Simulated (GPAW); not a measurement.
## How the form of the self-energy moves the gap of PbO (P4/nmm)

How much does the gap of PbO (P4/nmm) depend on the approximation to the self-energy?

Program: GPAW 26.7.0. Level of theory: PBE and many-body steps on it, plane waves. Results are calculated unless marked as measured.

The database entry behind the starting cell differs from later determinations by our own check (c about 1 % long), so it need not match the best structure at ambient conditions.

### Step 1. The structure

The structure is tetragonal, space group P4/nmm (No. 129). Conventional cell: a = 3.960 Å, b = 3.960 Å, c = 5.070 Å, α = 90.00°, β = 90.00°, γ = 90.00°. Nearest to Pb lie 4 O at 2.32 Å. Nearest to O lie 4 Pb at 2.32 Å. Farther neighbours and most contacts between anions are not listed.

Structure file:

```
Pb O
1.0
     3.96000    0.00000    0.00000
     0.00000    3.96000    0.00000
     0.00000    0.00000    5.07000
Pb O
2 2
Direct
  0.00000 0.50000 0.23851
  0.50000 0.00000 0.76149
  0.00000 0.00000 0.00000
  0.50000 0.50000 0.00000
```

The cell and positions come from the Crystallography Open Database and are kept as given unless a step says otherwise. Spin-orbit coupling is left out unless a step names it.

### Step 2. Empty states on the mesh, 4×4×4 mesh, 262 bands

This step: GPAW 26.7.0; DFT, PBE, plane waves, PAW.

The sums over transitions need many empty states on a uniform mesh; this step solves for them.

run.py

```python
import json
import numpy as np
from gpaw.mpi import world
from gpaw import GPAW

calc = GPAW('gs.gpw').fixed_density(kpts={'size': (4, 4, 4), 'gamma': True},
    parallel={'domain': 1, 'band': 1},
    txt='nscf.txt')
calc.diagonalize_full_hamiltonian(nbands=262)
calc.write('full.gpw', mode='all')
res = {}
kpts = calc.get_ibz_k_points()
res['kpts'] = kpts
res['eigenvalues'] = [calc.get_eigenvalues(kpt=k) for k in range(len(kpts))]
res['n_electrons'] = calc.get_number_of_electrons()

if world.rank == 0:
    with open('result.json', 'w') as f:
        json.dump(res, f, default=lambda x: x.tolist())
```

The run is started by

```sh
$ mpirun -n 4 gpaw python run.py
```

Numbers of over 12 decimals in the logs are rounded to 6 here.

The program printed:

```text
Diagonalizing LCAO Hamiltonian
Converting LCAO to pw mode
convergence criteria:
- Maximum integral of absolute [eigenst]ate change: 4e-08 eV^2 / valence electron
maximum number of iterations: 100

SCF iterations
|iter     |     time |      energy | eigst |  dens |
|iter:   1|  |             | +1.00 |       |
|iter:   2|  |             | -0.47 |       |
|iter:   3|  |             | -1.50 |       |
[...]
|iter:   8|  |             | -6.11 |       |
|iter:   9|  |             | -7.03 |       |
|iter:  10|  |             | -7.77c|       |
SCF steps: 10
  __  _  _
 | _ |_)|_||  |
 |__||  | ||/\| - 26.7.0

Input parameters:
  mode=PW(ecut=600.0),
  convergence={'density': 1e-06, 'bands': -3},
  gpts=array([24, 24, 30]),
  kpts=MonkhorstPack(size=(4, 4, 4), gamma=True),
  maxiter=100,
  nbands=28,
  occupations=Occupations(name='fermi-dirac', width=0.001, fixmagmom=False),
  parallel={'domain': 1, 'band': 1},
  xc=XC(name='PBE')
Matrix size: 2660x2660
# Writing to full.gpw (mode='all')
  [... matrices ...]

timing:  # [seconds]
  Total: 89.353  # ━━━━━━━━━━━━━━━━━━━━━━━━━━━━━━━━━━━━━━━━━━━━━━━━━━━━━━━━━━
```

It took 97 s on 4 MPI ranks of Arm Neoverse V1, shared host; peak memory 3 GiB; 6.5 min of CPU time.

Numbers from this step:

```
gap                                                           : 1.098 eV
k of the valence top                                          : 0, 0, 0
k of the conduction bottom                                    : 0.5, 0.5, 0
least direct gap                                              : 2.161 eV
k points computed                                             : 18
lowest point of the top converged band, above the valence top : 110.3774 eV
```

On this mesh the gap is 1.098 eV.

### Step 3. G0W0, Godby-Needs plasmon pole

Now the one-shot GW correction: screening in the RPA, then the self-energy of the levels asked for.

This step: G0W0 with a vertex from the rALDA kernel on PBE, plane waves, PAW.

run.py

```python
import json
import numpy as np
from gpaw.mpi import world
from gpaw.response.g0w0 import G0W0

gw = G0W0('full.gpw',
    filename='gw',
    kpts=[0, 15],
    bands=(18, 22),
    ecut=125,
    nbands=252,
    integrate_gamma='WS',
    ppa=True,
    xc='rALDA',
    fxc_mode=None,
    fxc_modes=['GWP', 'GWS', 'GWG'],
    do_GW_too=True)
gw.calculate()
res = {mode: {k: v for k, v in r.items() if k != 'sigma_eskwn'}
       for mode, r in gw.all_results.items()}

if world.rank == 0:
    with open('result.json', 'w') as f:
        json.dump(res, f, default=lambda x: x.tolist())
```

The run is started by

```sh
$ mpirun -n 4 gpaw python run.py
```

The program printed:

```text
Using integrator: PointIntegrator
FrequencyGridDescriptor(from 0.000+0.000j to 0.000+27.211j eV, 2 points)
Nonperiodic BCs:  [False False False]
Using integrator: PointIntegrator
FrequencyGridDescriptor(from 0.000+0.000j to 0.000+27.211j eV, 2 points)
Nonperiodic BCs:  [False False False]
  ___  _ _ _
 |   || | | |
 | | || | | |
 |__ ||_____|
 |___|

BZ k-points: Symmetries present (total): 8

  [... matrices ...]
64 k-points: 4 x 4 x 4 Monkhorst-Pack grid + [1/8,1/8,1/8]
18 k-points in the irreducible part of the Brillouin zone
       k-points in crystal coordinates                weights
   0:     0.00000000    0.00000000    0.00000000          1/64
   1:     0.00000000    0.00000000    0.25000000          2/64
   2:     0.00000000    0.00000000    0.50000000          1/64
   3:     0.25000000    0.00000000    0.00000000          4/64
   4:     0.25000000    0.00000000    0.25000000          8/64
   5:     0.25000000    0.00000000    0.50000000          4/64
   6:     0.25000000    0.25000000    0.00000000          4/64
   7:     0.25000000    0.25000000    0.25000000          8/64
   8:     0.25000000    0.25000000    0.50000000          4/64
   9:     0.50000000    0.00000000    0.00000000          2/64
          ...
  17:     0.50000000    0.50000000    0.50000000          1/64

Distributing spins, k-points and bands (1 x 2 x 4) over 4 processes
Number of blocks: 1

Quasi particle states:
k-points (IBZ indices): [0, 15]
Band range: (18, 22)
  [... matrices ...]
Computational parameters:
Plane wave cut-off: 125 eV
Number of bands: 252
Coulomb cutoff: None
Broadening: 0.1 eV

fxc modes: GW, GWG, GWP, GWS
Kernel: rALDA
Using Godby-Needs plasmon-pole approximation:
  Fitting energy: i*E0, E0 = 1.000 Hartree
Summing all q:

Calculating screened Coulomb potential
No Coulomb truncation
FrequencyGridDescriptor(from 0.000+0.000j to 0.000+27.211j eV, 2 points)
Removing empty qpoint cache files...

Calculating chi0 body with:
    Ground state adapter containing:
    Number of spins: 1
    Number of kpoints: 64
    Number of irreducible kpoints: 18
    Number of completely occupied states: 20
    Number of partially occupied states: 20
    Occupied states memory: 5.2734375 M / cpu

    Linear response parametrization:
    q_c: [0.0, 0.0, 0.0]
    Number of frequency points: 2
    Planewave cutoff: 125.0
    Number of bands: 252
    Number of planewaves: 253
    Broadening (eta): 1e-06
    comm.size: 4
    kncomm.size: 4
    blockcomm.size: 1

    Memory estimate of potentially large arrays:
        chi0_wGG: 1.953400 M / cpu
Integrating chi0 body.

Symmetries of q_c:
    Direct symmetries (Uq -> q): 8
    Indirect symmetries (TUq -> q): 8
In total 16 allowed symmetries.

  [... matrices ...]
18 groups of equivalent kpoints. 71.875% reduction.

Integral kind: response function
Integrating chi0 head and wings.

Symmetries of q_c:
    Direct symmetries (Uq -> q): 8
    Indirect symmetries (TUq -> q): 8
In total 16 allowed symmetries.

  [... matrices ...]
18 groups of equivalent kpoints. 71.875% reduction.

Integral kind: response function wings
Calculating rALDA kernel at 125.0 eV cutoff
q point 0 complete
q point 1 complete
q point 2 complete
q point 3 complete
q point 4 complete
q point 5 complete
[...]
q point 13 complete
q point 14 complete
q point 15 complete
[... the further q-points ...]

Results:
f:      Occupation numbers
eps:     KS-eigenvalues [eV]
vxc:     KS vxc [eV]
exx:     Exact exchange [eV]
sigma:   Self-energies [eV]
dsigma:  Self-energy derivatives
Z:       Renormalization factors
qp:      QP-energies [eV]

k-point 0 (0): (0.000, 0.000, 0.000)                GWP
band       f     eps     vxc     exx   sigma  dsigma       Z      qp
                                                                  GWP
  18   1.000   4.064 -20.616 -25.575   4.863  -0.380   0.725   3.994
  19   1.000   5.735 -19.588 -21.991   2.225  -0.304   0.767   5.598
  20   0.000   8.091 -14.027 -10.056  -3.610  -0.225   0.816   8.386
  21   0.000  11.168 -12.719  -8.162  -4.321  -0.217   0.822  11.361
                                                                  GWS
  18   1.000   4.064 -20.616 -25.575   4.656  -0.326   0.754   3.835
  19   1.000   5.735 -19.588 -21.991   2.383  -0.262   0.792   5.719
[...]
GWG
[...]
GW
[...]
k-point 1 (15): (0.500, 0.500, 0.000)                GWP
band       f     eps     vxc     exx   sigma  dsigma       Z      qp
                                                                  GWP
[...]
GWS
[...]
GWG
[...]
GW
[...]
19   1.000   4.672 -21.414 -26.211   4.629  -0.349   0.741   4.548
  20   0.000   6.833 -11.127  -7.864  -3.177  -0.206   0.829   6.904
  21   0.000   6.833 -11.127  -7.864  -3.177  -0.206   0.829   6.904
```

It took 20 min on 4 MPI ranks; peak memory 7 GiB.

Numbers from this step:

- gap with the vertex in the polarisability: 1.202 eV
- gap with the vertex in the self-energy: 1.646 eV
- gap with the vertex in both: 1.535 eV
- G0W0 gap on the points computed: 1.348 eV
- least direct G0W0 gap on the computed points: 2.356 eV
- Z at the valence top: 0.7787
- Z at the conduction bottom: 0.8289
- starting gap on the mesh: 1.098 eV
- k of the valence top: 0, 0, 0
- k of the conduction bottom: 0.5, 0.5, 0

The gap on the mesh goes from 1.10 eV to 1.35 eV, a correction of +0.25 eV.

### Step 4. G0W0 with rALDA vertex

Edit run.py of step 3 so:

```diff
@@ -9,4 +9,4 @@
     bands=(18, 22),
-    ecut=125,
-    nbands=252,
+    ecut=75,
+    nbands=117,
     integrate_gamma='WS',
@@ -14,5 +14,3 @@
     xc='rALDA',
-    fxc_mode=None,
-    fxc_modes=['GWP', 'GWS', 'GWG'],
-    do_GW_too=True)
+    fxc_mode='GWG')
 gw.calculate()
```

The run is started by

```sh
$ mpirun -n 4 gpaw python run.py
```

The program printed:

```text
Using integrator: PointIntegrator
FrequencyGridDescriptor(from 0.000+0.000j to 0.000+27.211j eV, 2 points)
Nonperiodic BCs:  [False False False]
Using integrator: PointIntegrator
FrequencyGridDescriptor(from 0.000+0.000j to 0.000+27.211j eV, 2 points)
Nonperiodic BCs:  [False False False]
  ___  _ _ _
 |   || | | |
 | | || | | |
 |__ ||_____|
 |___|

BZ k-points: Symmetries present (total): 8

  [... matrices ...]
64 k-points: 4 x 4 x 4 Monkhorst-Pack grid + [1/8,1/8,1/8]
18 k-points in the irreducible part of the Brillouin zone
       k-points in crystal coordinates                weights
   0:     0.00000000    0.00000000    0.00000000          1/64
   1:     0.00000000    0.00000000    0.25000000          2/64
   2:     0.00000000    0.00000000    0.50000000          1/64
[...]
9:     0.50000000    0.00000000    0.00000000          2/64
          ...
  17:     0.50000000    0.50000000    0.50000000          1/64

Distributing spins, k-points and bands (1 x 2 x 4) over 4 processes
Number of blocks: 1

Quasi particle states:
k-points (IBZ indices): [0, 15]
Band range: (18, 22)
  [... matrices ...]
Computational parameters:
Plane wave cut-off: 75 eV
Number of bands: 117
Coulomb cutoff: None
Broadening: 0.1 eV

fxc modes: GWG
Kernel: rALDA
Using Godby-Needs plasmon-pole approximation:
  Fitting energy: i*E0, E0 = 1.000 Hartree
Summing all q:

Calculating screened Coulomb potential
No Coulomb truncation
FrequencyGridDescriptor(from 0.000+0.000j to 0.000+27.211j eV, 2 points)
Removing empty qpoint cache files...

Calculating chi0 body with:
    Ground state adapter containing:
    Number of spins: 1
    Number of kpoints: 64
    Number of irreducible kpoints: 18
    Number of completely occupied states: 20
    Number of partially occupied states: 20
    Occupied states memory: 5.2734375 M / cpu

    Linear response parametrization:
    q_c: [0.0, 0.0, 0.0]
    Number of frequency points: 2
    Planewave cutoff: 75.0
    Number of bands: 117
    Number of planewaves: 123
    Broadening (eta): 1e-06
    comm.size: 4
    kncomm.size: 4
    blockcomm.size: 1

    Memory estimate of potentially large arrays:
        chi0_wGG: 0.461700 M / cpu
Integrating chi0 body.

Symmetries of q_c:
    Direct symmetries (Uq -> q): 8
    Indirect symmetries (TUq -> q): 8
In total 16 allowed symmetries.

  [... matrices ...]
18 groups of equivalent kpoints. 71.875% reduction.

Integral kind: response function
Integrating chi0 head and wings.

Symmetries of q_c:
    Direct symmetries (Uq -> q): 8
    Indirect symmetries (TUq -> q): 8
In total 16 allowed symmetries.

  [... matrices ...]
18 groups of equivalent kpoints. 71.875% reduction.

Integral kind: response function wings
Calculating rALDA kernel at 75.0 eV cutoff
q point 0 complete
q point 1 complete
q point 2 complete
[...]
q point 13 complete
q point 14 complete
[... the further q-points ...]

Results:
f:      Occupation numbers
eps:     KS-eigenvalues [eV]
vxc:     KS vxc [eV]
exx:     Exact exchange [eV]
sigma:   Self-energies [eV]
dsigma:  Self-energy derivatives
Z:       Renormalization factors
qp:      QP-energies [eV]

k-point 0 (0): (0.000, 0.000, 0.000)                GWG
band       f     eps     vxc     exx   sigma  dsigma       Z      qp
                                                                  GWG
  18   1.000   4.064 -20.616 -25.575   5.058  -0.342   0.745   4.137
  19   1.000   5.735 -19.588 -21.991   2.684  -0.273   0.785   5.956
  20   0.000   8.091 -14.027 -10.056  -2.954  -0.197   0.836   8.941
[...]
k-point 1 (15): (0.500, 0.500, 0.000)                GWG
band       f     eps     vxc     exx   sigma  dsigma       Z      qp
                                                                  GWG
[...]
20   0.000   6.833 -11.127  -7.864  -2.644  -0.190   0.840   7.353
  21   0.000   6.833 -11.127  -7.864  -2.644  -0.190   0.840   7.353
```

Run time: 4.8 min. Hardware: 4 MPI ranks; peak memory 3.6 GiB; 19 min of CPU time.

This step gave:

```yaml
quasiparticle_gap_on_the_points_computed: 1.397 eV
least_direct_quasiparticle_gap_on_the_computed_points: 2.521 eV
z_at_the_valence_top: 0.7853
z_at_the_conduction_bottom: 0.8402
starting_gap_on_the_mesh: 1.098 eV
k_of_the_valence_top: 0, 0, 0
k_of_the_conduction_bottom: 0.5, 0.5, 0
```

Against G0W0 in GPAW (4×4×4 mesh, 252 bands, screening to 125 eV, Godby-Needs plasmon pole), the gap moves by +0.049 eV.

### Step 5. The runs together

Times are wall times on 4 MPI ranks of Arm Neoverse V1, shared host, good to a factor of about two.

| run | mesh | bands | screening cutoff (eV) | DFT gap (eV) | gap on the mesh (eV) | direct (eV) | time |
| --- | --- | --- | --- | --- | --- | --- | --- |
| G0W0, Godby-Needs plasmon pole | 4×4×4 | 252 | 125 | 1.098 | 1.348 | 2.356 | 20 min |
| G0W0 with rALDA vertex | 4×4×4 | 117 | 75 | 1.098 | 1.397 | 2.521 | 4.8 min |

### Step 6. Summary of results

| Quantity | Value |
| --- | --- |
| G0W0, Godby-Needs plasmon pole | 1.348 eV |
| G0W0 with rALDA vertex | 1.397 eV |
| known limits | not at the basis limit; no spin-orbit coupling; coarse k mesh |

In words: G0W0 with rALDA vertex: +0.049 eV against G0W0, Godby-Needs plasmon pole, at other bands or cutoff, so not like for like. With the rALDA kernel as a vertex the gap is 1.20 eV (in the polarisability), 1.65 eV (in the self-energy) and 1.54 eV (in both), against 1.35 eV without. Bands and cutoff are finite, so the gap is not at the basis limit. The miss can reach some tenths of an eV and take either sign; the mesh is an error of its own. These stock PAW sets were not made for GW. In the G0W0 runs levels were corrected at 2 k points alone, so a gap called «on the mesh» is the least over those, and an edge elsewhere would be missed. The 4×4×4 mesh is coarse for this cell, which bears on the long-range parts of exchange and screening. Where an edge is built on 6p states of lead, bismuth or thallium, scalar-relativistic gaps usually stand too wide, by a few tenths to over one eV. The many-body steps are scalar-relativistic: spin-orbit coupling is not in them.

[Paths, hosts, dates, memory and timing lines, banners, echoed tables and standing remarks are left out of the program output.]

[Logs are printed without paths, hosts, clocks, repeated set-up lines and the standing remarks that a program may print on its own settings, such as how far it seeks lower states.]

[Runs of the session that timed out or met a known fault of the program may be left out.]

[Hosts, paths, dates, database ids (printed as entryN), source tags and the programs' standing remarks are cut or masked in the printed files.]
